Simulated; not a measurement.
## PW (Pnma): vibrational entropy S against temperature, fitted and tested on a withheld row

System: PW (Pnma), 4 P and 4 W in the cell. Cell as run: a = 5.690, b = 3.226, c = 6.223 Å, angles 90.0, 90.0, 90.0°, 8 atoms. From the study “PW (Pnma): phonons and vibrational spectra”.

Method: DFT PBEsol, scalar-relativistic, plane waves, PAW; PAW set soft_1. Settings shared by all rows: cutoff 420 eV, 6×12×6 k-mesh, 2×4×2 q-mesh, Methfessel-Paxton occupations, smearing width 0.2 eV, PAW set soft 1. The program's warnings: phonon interpolation lacks quadrupole term. Spin-orbit coupling is left out, which can matter for the heavy elements here. These are harmonic frequencies at zero temperature: anharmonic shifts, linewidths and thermal expansion are left out.

Harmonic thermodynamic functions per atom, from the density of states. Interpolated from a 2×4×2 q mesh.

Results; the value marked ? is withheld:

```csv
temperature (K),vibrational entropy S (J/mol-atom/K)
0,0.00
50,1.67
100,6.84
200,17.27
300,25.53
400,31.99
500,37.21
600,?
700,45.29
800,48.54
900,51.43
1000,54.02
```

Q: Choose a law, fit it, and give the withheld vibrational entropy S (temperature = 600 K).

**Law.** At high temperature the harmonic entropy is S = 3R [ln(T/θ₀) + 1] + b/T², with kθ₀ the geometric mean of ħω, so S − 3R ln T is a straight line in 1/T² (3R = 24.943 J/(mol K), T in K). Only rows from 300 K up are used. In symbols, S − 3R ln T = c0 + c1 (10⁴/T²), with vibrational entropy S in J/mol-atom/K.

**Fit.** Least squares on 7 rows: the means are 0.0388556 for 10⁴/T² and -117.835 for S − 3R ln T; the sums about the means are Sxx = 0.00819644 and Sxy = 0.125343. So c1 = Sxy/Sxx = 15.2923 and c0 = -117.835 − c1 × 0.0388556 = -118.429.

```csv
temperature (K),10⁴/T²,S − 3R ln T,computed,fit,computed − fit
300,0.11111,-116.7417,25.53,25.542,-0.012
400,0.0625,-117.4575,31.99,31.974,0.016
500,0.04,-117.8035,37.21,37.196,0.014
700,0.020408,-118.1162,45.29,45.289,0.001
800,0.015625,-118.1969,48.54,48.547,-0.007
900,0.012346,-118.2449,51.43,51.435,-0.005
1000,0.01,-118.2829,54.02,54.027,-0.007
```

The intercept is 3R (1 − ln θ₀), so θ₀ = exp(1 − c0/3R) = 314 K, or 218 cm⁻¹.

**Prediction.** At temperature = 600 K, 10⁴/T² = 0.027778, the fit gives S − 3R ln T = -118.0042, so the law predicts 41.557 J/mol-atom/K. The computed value is 41.56 J/mol-atom/K, within one unit of its last digit of the prediction. The row lies between fitted rows, so this is an interpolation.

Run time: 17 s on 1 × NVIDIA GB200 with 16 threads of Arm Neoverse V2, shared host (DFPT phonons, PBEsol, PW, 8 atoms, k-mesh 6×12×6, cutoff 420 eV, q-mesh 2×4×2).

[Logs are printed without paths, hosts, clocks, repeated set-up lines and the standing remarks that a program may print on its own settings, such as how far it seeks lower states.]

[Hosts, paths, dates, database ids (printed as entryN), source tags and the programs' standing remarks are cut or masked in the printed files.]
